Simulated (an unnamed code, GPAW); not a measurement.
# CdClF (model structure): what the settings do to the optical spectrum, part 2 of 2

Aim: to see which settings the spectrum of CdClF (model structure) depends on. The structure is a model built here, which may or may not match a known phase. The cell is first relaxed with the unnamed code.

GPAW 26.7.0; DFT, LDA, plane-wave PAW (GPAW data sets), scalar-relativistic, RPA, optical limit.

So far. Step 6 (Broadening, 0.3 eV): The static polarisability hardly moves (0.5840 to 0.5830 Å) and the strongest peak, at 10.4 eV before, now lies at 11.9 eV (another peak of like height takes the lead).

**8. Fewer bands**

How many empty bands does the window need?

Input file df.py:

```python
from gpaw.response.df import DielectricFunction

df = DielectricFunction('full.gpw', frequencies={'type': 'nonlinear', 'domega0': 0.03, 'omega2': 8},
                        ecut=50,
                        eta=0.1,
                        nbands=27,
                        truncation='2D',
                        txt='df.txt')
for direction in ['x']:
    df.get_polarizability(xc='RPA', direction=direction, filename=f'df_{direction}.csv')
```

Launch:

```sh
$ OMP_NUM_THREADS=1 python df.py
```

Numbers of over 12 decimals in the logs are rounded to 6 here.

Output:

```text
Using integrator: PointIntegrator
NonLinearFrequencyDescriptor(from 0.000 to 36.247 eV, 421 points)
Nonperiodic BCs:  [False False  True]
Using integrator: PointIntegrator
NonLinearFrequencyDescriptor(from 0.000 to 36.247 eV, 421 points)
Nonperiodic BCs:  [False False  True]

Calculating chi0 body with:
    Ground state adapter containing:
    Number of spins: 1
    Number of kpoints: 272
    Number of irreducible kpoints: 137
    Number of completely occupied states: 13
    Number of partially occupied states: 13

    Linear response parametrization:
    q_c: [0.0, 0.0, 0.0]
[...]
Calculating chi0 optical extensions with:
    Ground state adapter containing:
    Number of spins: 1
    Number of kpoints: 272
    Number of irreducible kpoints: 137
    Number of completely occupied states: 13
    Number of partially occupied states: 13

    Linear response parametrization:
    Number of frequency points: 421
    Planewave cutoff: 50.0
    Number of bands: 27
    Number of planewaves: 209
    Broadening (eta): 0.1
Integrating chi0 head and wings.

Symmetries of q_c:
    Direct symmetries (Uq -> q): 1
    Indirect symmetries (TUq -> q): 1
In total 2 allowed symmetries.

137 groups of equivalent kpoints. 49.632353% reduction.

Integral kind: spectral function wings
```

Numbers from this step:

```
static polarisability along x : 0.5477 Å
```

The runs together. Absorbance of the free sheet against photon energy; read off at these points:

```tsv
photon energy (eV)	base run (%)	fewer bands (%)
0.0	0	0
1.0	0.00175	0.00174
2.0	0.0105	0.0104
3.0	0.136	0.134
4.0	0.751	0.748
5.0	0.616	0.617
6.0	1.54	1.53
6.4	2.42	-
7.0	1.63	-
8.0	3.20	-
9.0	3.09	-
10.0	4.81	-
10.4	6.28	-
11.0	4.72	-
12.0	6.21	-
13.0	4.91	-
14.0	3.80	-
15.0	3.01	-
15.5	4.29	-
16.0	3.72	-
17.0	3.28	-
18.0	2.71	-
19.0	2.87	-
```

The static polarisability goes from 0.584 to 0.548 Å.

**9. Local-field cutoff, 15 eV**

The size of the dielectric matrix is changed.

Input file df.py:

```python
from gpaw.response.df import DielectricFunction

df = DielectricFunction('full.gpw', frequencies={'type': 'nonlinear', 'domega0': 0.03, 'omega2': 8},
                        ecut=15,
                        eta=0.1,
                        nbands=55,
                        truncation='2D',
                        txt='df.txt')
for direction in ['z']:
    df.get_polarizability(xc='RPA', direction=direction, filename=f'df_{direction}.csv')
```

Launch:

```sh
$ OMP_NUM_THREADS=1 python df.py
```

Output:

```text
Using integrator: PointIntegrator
NonLinearFrequencyDescriptor(from 0.000 to 43.551 eV, 447 points)
Nonperiodic BCs:  [False False  True]
Using integrator: PointIntegrator
NonLinearFrequencyDescriptor(from 0.000 to 43.551 eV, 447 points)
Nonperiodic BCs:  [False False  True]

Calculating chi0 body with:
    Ground state adapter containing:
    Number of spins: 1
    Number of kpoints: 272
    Number of irreducible kpoints: 137
    Number of completely occupied states: 13
    Number of partially occupied states: 13

    Linear response parametrization:
    q_c: [0.0, 0.0, 0.0]
[...]
Calculating chi0 optical extensions with:
    Ground state adapter containing:
    Number of spins: 1
    Number of kpoints: 272
    Number of irreducible kpoints: 137
    Number of completely occupied states: 13
    Number of partially occupied states: 13

    Linear response parametrization:
    Number of frequency points: 447
    Planewave cutoff: 15.0
    Number of bands: 55
    Number of planewaves: 35
    Broadening (eta): 0.1
Integrating chi0 head and wings.

Symmetries of q_c:
    Direct symmetries (Uq -> q): 1
    Indirect symmetries (TUq -> q): 1
In total 2 allowed symmetries.

137 groups of equivalent kpoints. 49.632353% reduction.

Integral kind: spectral function wings
```

The local-field cutoff is low, so local fields may not be converged.

The Im polarisability per area has structure finer than the step of the table below, so its rows give means over 0.5 eV, whole bins alone (the curve runs from 0 to 19.2 eV). Peaks (eV: height): base run 6.39: 0.0850, 14.68: 0.326, 17.50: 0.364; local-field cutoff, 15 eV 6.39: 0.0742, 14.68: 0.329.

The runs together. Table of Im polarisability per area by photon energy; means over each step:

```tsv
photon energy (eV)	base run (Å)	local-field cutoff, 15 eV (Å)
0.5	1.4e-4	1.3e-4
1.0	2.8e-4	2.8e-4
1.5	4.5e-4	4.4e-4
2.0	6.5e-4	6.4e-4
2.5	9.3e-4	9.1e-4
3.0	0.00142	0.00138
3.5	0.00273	0.00264
4.0	0.0155	0.0150
4.5	0.0326	0.0310
5.0	0.0393	0.0370
5.5	0.0468	0.0444
6.0	0.0639	0.0598
6.5	0.0719	0.0629
7.0	0.0577	0.0491
7.5	0.0354	0.0310
8.0	0.0233	0.0213
8.5	0.0477	0.0453
9.0	0.0706	0.0680
9.5	0.0883	0.0839
10.0	0.0915	0.0867
10.5	0.0910	0.0824
11.0	0.0902	0.0882
11.5	0.129	0.129
12.0	0.115	0.122
12.5	0.153	0.164
13.0	0.170	0.167
13.5	0.169	0.165
14.0	0.192	0.197
14.5	0.272	0.281
15.0	0.293	0.299
15.5	0.290	0.289
16.0	0.280	0.278
16.5	0.284	0.292
17.0	0.339	0.350
17.5	0.358	0.373
18.0	0.340	0.372
18.5	0.333	0.370
```

**10. Runs side by side**

Missteps, static runs and runs along another axis are left out of this table.

Results by setting:

```tsv
no.	run	static polarisability along x (Å)
1	dielectric function, RPA	0.5840
2	broadening, 0.3 eV	0.5830
3	scissors of 1.5 eV	0.4969
4	fewer bands	0.5477
```

**11. Outcome**

```
static polarisability along x : 0.584 Å
strongest absorbance peak     : 10.4 eV
peak absorbance               : 6.34 %
```

**Reading.** The static polarisability moves most in “scissors of 1.5 eV” (-15 %) and “fewer bands” (-6 %). It changes by under 1 % in “broadening, 0.3 eV”. In the base run the highest peak of the absorbance is 6.3 % of normally incident light, at 10.35 eV (E ∥ x, up to 19 eV). Across the runs of step 10 the static polarisability along x runs from 0.497 Å (scissors of 1.5 eV) to 0.584 Å (dielectric function, RPA). Excitons and phonon-assisted transitions are missing; LDA gaps are as a rule too small, which pulls the onset down and the polarisability up. The sum runs over mesh points, so small or evenly spaced maxima can still be ripples of the mesh. The curves end at 19 eV, about where the summed bands run out. GPAW gives the polarisability directly, with the Coulomb interaction cut off across the sheet. In this version of GPAW the matrix elements of the optical limit are incomplete, which can lower ε − 1 by up to a tenth where first-row anions or d states rule, and shift it by more in d metals.

[Machine, clock and banner lines and Python warnings are left out of the logs.]

[Logs are printed without paths, hosts, clocks, repeated set-up lines and the standing remarks that a program may print on its own settings, such as how far it seeks lower states.]

[Hosts, paths, dates, database ids (printed as entryN), source tags and the programs' standing remarks are cut or masked in the printed files.]
